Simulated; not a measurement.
# GdTl3: parallel and opposed starts, part 2 of 2

Wanted: the moments of GdTl3 and the energy of each order that was tried.

Plane-wave spin-polarised DFT; first run at PBE with U = 6 eV on Gd f; each input names its own settings.

So far, largest site moment (μB): step 2 (start 1: ferro +) 7.16; step 3 (run 2 (antiferro q=(0,0,1/2) +−)) 7.20.

In doubt: couplings from runs with rigid moments are approximate, which bears on exchange couplings and what follows from them.

### 4. Order 3, typed as antiferro q=(0,1/2,1/2) +−

Level of this step: PBE with U = 6 eV on Gd f; plane-wave spin-polarised DFT, collinear, default PAW files, self-consistent single point.

The density is converged from the given moments; the state reached depends on that start.

The cell is doubled to 8 atoms to hold this order.

This run holds the same structure in another cell (b 4.690 → 9.380 Å, c 9.380 → 6.633 Å, α 90.0 → 45.0°).

input.yaml reads:

```yaml
crystal:
  lattice:
    - [4.69, 0.0, 0.0]
    - [0.0, 9.38, 0.0]
    - [0.0, 4.69, 4.69]
  atoms:
    - { symbol: Gd, position: [0.0, 0.0, 0.0], spin: 7.0 }
    - { symbol: Gd, position: [0.0, 0.5, 0.0], spin: -7.0 }
    - { symbol: Tl, position: [0.0, 0.0, 0.5] }
    - { symbol: Tl, position: [0.0, 0.5, 0.5] }
    - { symbol: Tl, position: [0.5, 0.75, 0.5] }
    - { symbol: Tl, position: [0.5, 0.25, 0.5] }
    - { symbol: Tl, position: [0.5, 0.25, 0.0] }
    - { symbol: Tl, position: [0.5, 0.75, 0.0] }
magnetization:
  spin_polarized: true
kpoints:
  mp_grid: { grid: [8, 4, 8] }
hamiltonian:
  xc: pbe
  hubbard: { sites: [{ species: Gd, l: f, u_eff: 6.0 }] }
scf:
  occupations: { method: fermi_dirac, width: 0.1 }
  lower_state_search: "off"
checkpoint:
  write: ground.run
  compress: false
  write_wavefunctions: false
  write_every: 100000
```

On the command line:

```sh
dft run input.yaml --threads 2 --pin off --max-ram 5120MiB --backend cpu --events-out ev --progress --plain --runs-dir out
```

Numbers of over 12 decimals in the logs are rounded to 6 here.

What it wrote:

```text
[...]
Crystal: 8 atoms, lattice volume = 206.323 Å³
Basis set: ecut = 420 eV, 4007 PW (Γ)
Bands: 77, of which v1, the nominal top of the filled ones, is band 57 counted from 1 (56 counted from 0)
Symmetry: 16 space group operations
[...]
k-points: 45 of 256
[...]
Starting moments: Σ|m| = 14 μB on 2 of 8 sites
[...]
Free energy (F): -87330.950506 eV
[...]
Internal energy: -87330.833824 eV  (E = F + TS)
E sigma→0 (E₀):  -87330.892165 eV
Entropy (-TS):   -0.116682 eV (-14.585 meV/atom)
Fermi energy:    13.109321 eV
[...]
Occupation matrices written to <dir>
[key lines of the parts left out:]
SCF converged after 17 iterations
Magnetization: 0.0000 μB (57.0000 up, 57.0000 down)
```

The job ended after 44 s (2 threads of Arm Neoverse V1, shared host; peak memory 1.4 GiB; 87 s of CPU time).

Site moment by atom:

| atom | site moment (μB) |
| --- | --- |
| Gd1 | 7.21 |
| Gd2 | -7.21 |
| Tl3 | 0.00 |
| Tl4 | 0.00 |
| Tl5 | 0.00 |
| Tl6 | 0.00 |
| Tl7 | 0.00 |
| Tl8 | 0.00 |

The run ends antiferromagnetic, with moments up to 7.21 μB, 4.15 meV an atom below the first run in free energy.

### 5. Order 4, typed as antiferro q=(1/2,1/2,1/2) +−

This order needs a doubled cell of 8 atoms.

This run holds the same structure in another cell (a 4.690 → 9.380 Å, b 9.380 → 6.633 Å, α 45.0 → 60.0°, β 90.0 → 45.0°, γ 90.0 → 45.0°).

input.yaml, the sections that differ from step 4:

```yaml
crystal:
  lattice:
    - [9.38, 0.0, 0.0]
    - [4.69, 4.69, 0.0]
    - [4.69, 0.0, 4.69]
  atoms:
    - { symbol: Gd, position: [0.0, 0.0, 0.0], spin: 7.0 }
    - { symbol: Gd, position: [0.5, 0.0, 0.0], spin: -7.0 }
    - { symbol: Tl, position: [0.5, 0.5, 0.5] }
    - { symbol: Tl, position: [0.0, 0.5, 0.5] }
    - { symbol: Tl, position: [0.0, 0.0, 0.5] }
    - { symbol: Tl, position: [0.5, 0.0, 0.5] }
    - { symbol: Tl, position: [0.0, 0.5, 0.0] }
    - { symbol: Tl, position: [0.5, 0.5, 0.0] }
kpoints:
  mp_grid: { grid: [4, 8, 8] }
# magnetization, hamiltonian, scf, checkpoint: as in step 4
```

What it wrote:

```text
[...]
Crystal: 8 atoms, lattice volume = 206.323 Å³
Basis set: ecut = 420 eV, 4015 PW (Γ)
Bands: 77, of which v1, the nominal top of the filled ones, is band 57 counted from 1 (56 counted from 0)
Symmetry: 48 space group operations
[...]
k-points: 19 of 256
[...]
Starting moments: Σ|m| = 14 μB on 2 of 8 sites
[...]
Free energy (F): -87330.932776 eV
[...]
Internal energy: -87330.817697 eV  (E = F + TS)
E sigma→0 (E₀):  -87330.875236 eV
Entropy (-TS):   -0.115079 eV (-14.385 meV/atom)
Fermi energy:    13.111984 eV
[...]
Occupation matrices written to <dir>
[key lines of the parts left out:]
SCF converged after 16 iterations
Magnetization: 0.0000 μB (57.0000 up, 57.0000 down)
```

Run time: 20 s. Hardware: 2 threads; peak memory 0.95 GiB; 38 s of CPU time.

The run ends antiferromagnetic, with moments up to 7.19 μB, 1.93 meV an atom below the first run in free energy.

### 6. The states side by side

Lowest of the starts tried; no proof of the ground state. Ranking, by row:

| typed order | final state | order kept | energy over the lowest (meV an atom) | energy (meV a magnetic atom) | largest moment (μB) | net moment (μB a cell) | atoms |
| --- | --- | --- | --- | --- | --- | --- | --- |
| antiferro q=(0,1/2,1/2) +- | antiferromagnetic | yes | 0 | 0 | 7.214 | 0 | 8 |
| antiferro q=(0,0,1/2) +- | antiferromagnetic | yes | 0.766 | 3.063 | 7.199 | 0 | 8 |
| antiferro q=(1/2,1/2,1/2) +- | antiferromagnetic | yes | 2.216 | 8.865 | 7.188 | 0 | 8 |
| ferro + | ferromagnetic | yes | 4.149 | 16.59 | 7.155 | 7.211 | 4 |

### 7. Against a Heisenberg model

Couplings from a run on the lowest state (rigid moments), the nearest shells, then any above a tenth of the largest J:

| pair | distance (Å) | mean J (meV) | range within the shell (meV) |
| --- | --- | --- | --- |
| Gd–Gd | 4.69 | -0.613 | 0.10 |
| Gd–Gd | 6.63 | -0.590 | 0.042 |
| Gd–Gd | 8.12 | 0.0127 | 0 |
| Gd–Gd | 9.38 | -0.0451 | 0.012 |

With E = −Σ J e·e over ordered pairs, summed pair by pair out to 10.49 Å, the orders cost (meV a magnetic atom):

| typed order | self-consistent | from the couplings |
| --- | --- | --- |
| antiferro q=(0,1/2,1/2) +- | 0.0 | 0.0 |
| antiferro q=(0,0,1/2) +- | 3.1 | 2.4 |
| antiferro q=(1/2,1/2,1/2) +- | 8.9 | 8.4 |
| ferro + | 16.6 | 13.5 |

### 8. Results

| Quantity | Value |
| --- | --- |
| lowest state found | antiferromagnetic (typed antiferro q=(0,1/2,1/2) +−) |
| largest site moment in that state | 7.21 μB |
| net moment a cell in that state | 0 μB |
| next state | antiferromagnetic, 3.06 meV a magnetic atom higher |

Of the runs that finished, the antiferromagnetic state from the start «antiferro q=(0,1/2,1/2) +−» lies lowest, with moments up to 7.21 μB, 3.1 meV a magnetic atom below the next, another antiferromagnetic state. The moments on Gd change by no more than 1 % between the orders, so they keep their size. The couplings rank the orders as the self-consistent runs do; the largest miss is 3.11 meV, on an order at 16.6 meV.

Caveats: Only free energies at a smearing of 0.1 eV are compared; with states at the Fermi level the differences shift at zero width. Only 4 distinct end states were reached, which is no proof of the ground state: further patterns and wavevectors are not in the ranking. The cell is a database entry; whether it is the phase that this substance takes at low temperature was not checked, so the results belong to this structure alone. The program's own search for lower states was off in the run that this rests on. The 4f shell is half filled, so it carries no orbital moment to first order.

[Logs and program files are shortened in this print: banners, set-up blocks, solver, clock and traceback lines can be left out without a mark of their own.]

[Logs are printed without paths, hosts, clocks, repeated set-up lines and the standing remarks that a program may print on its own settings, such as how far it seeks lower states.]

[Hosts, paths, dates, database ids (printed as entryN), source tags and the programs' standing remarks are cut or masked in the printed files.]

[Where a cell is said to come from a database of computed structures, the database is the Materials Project.]
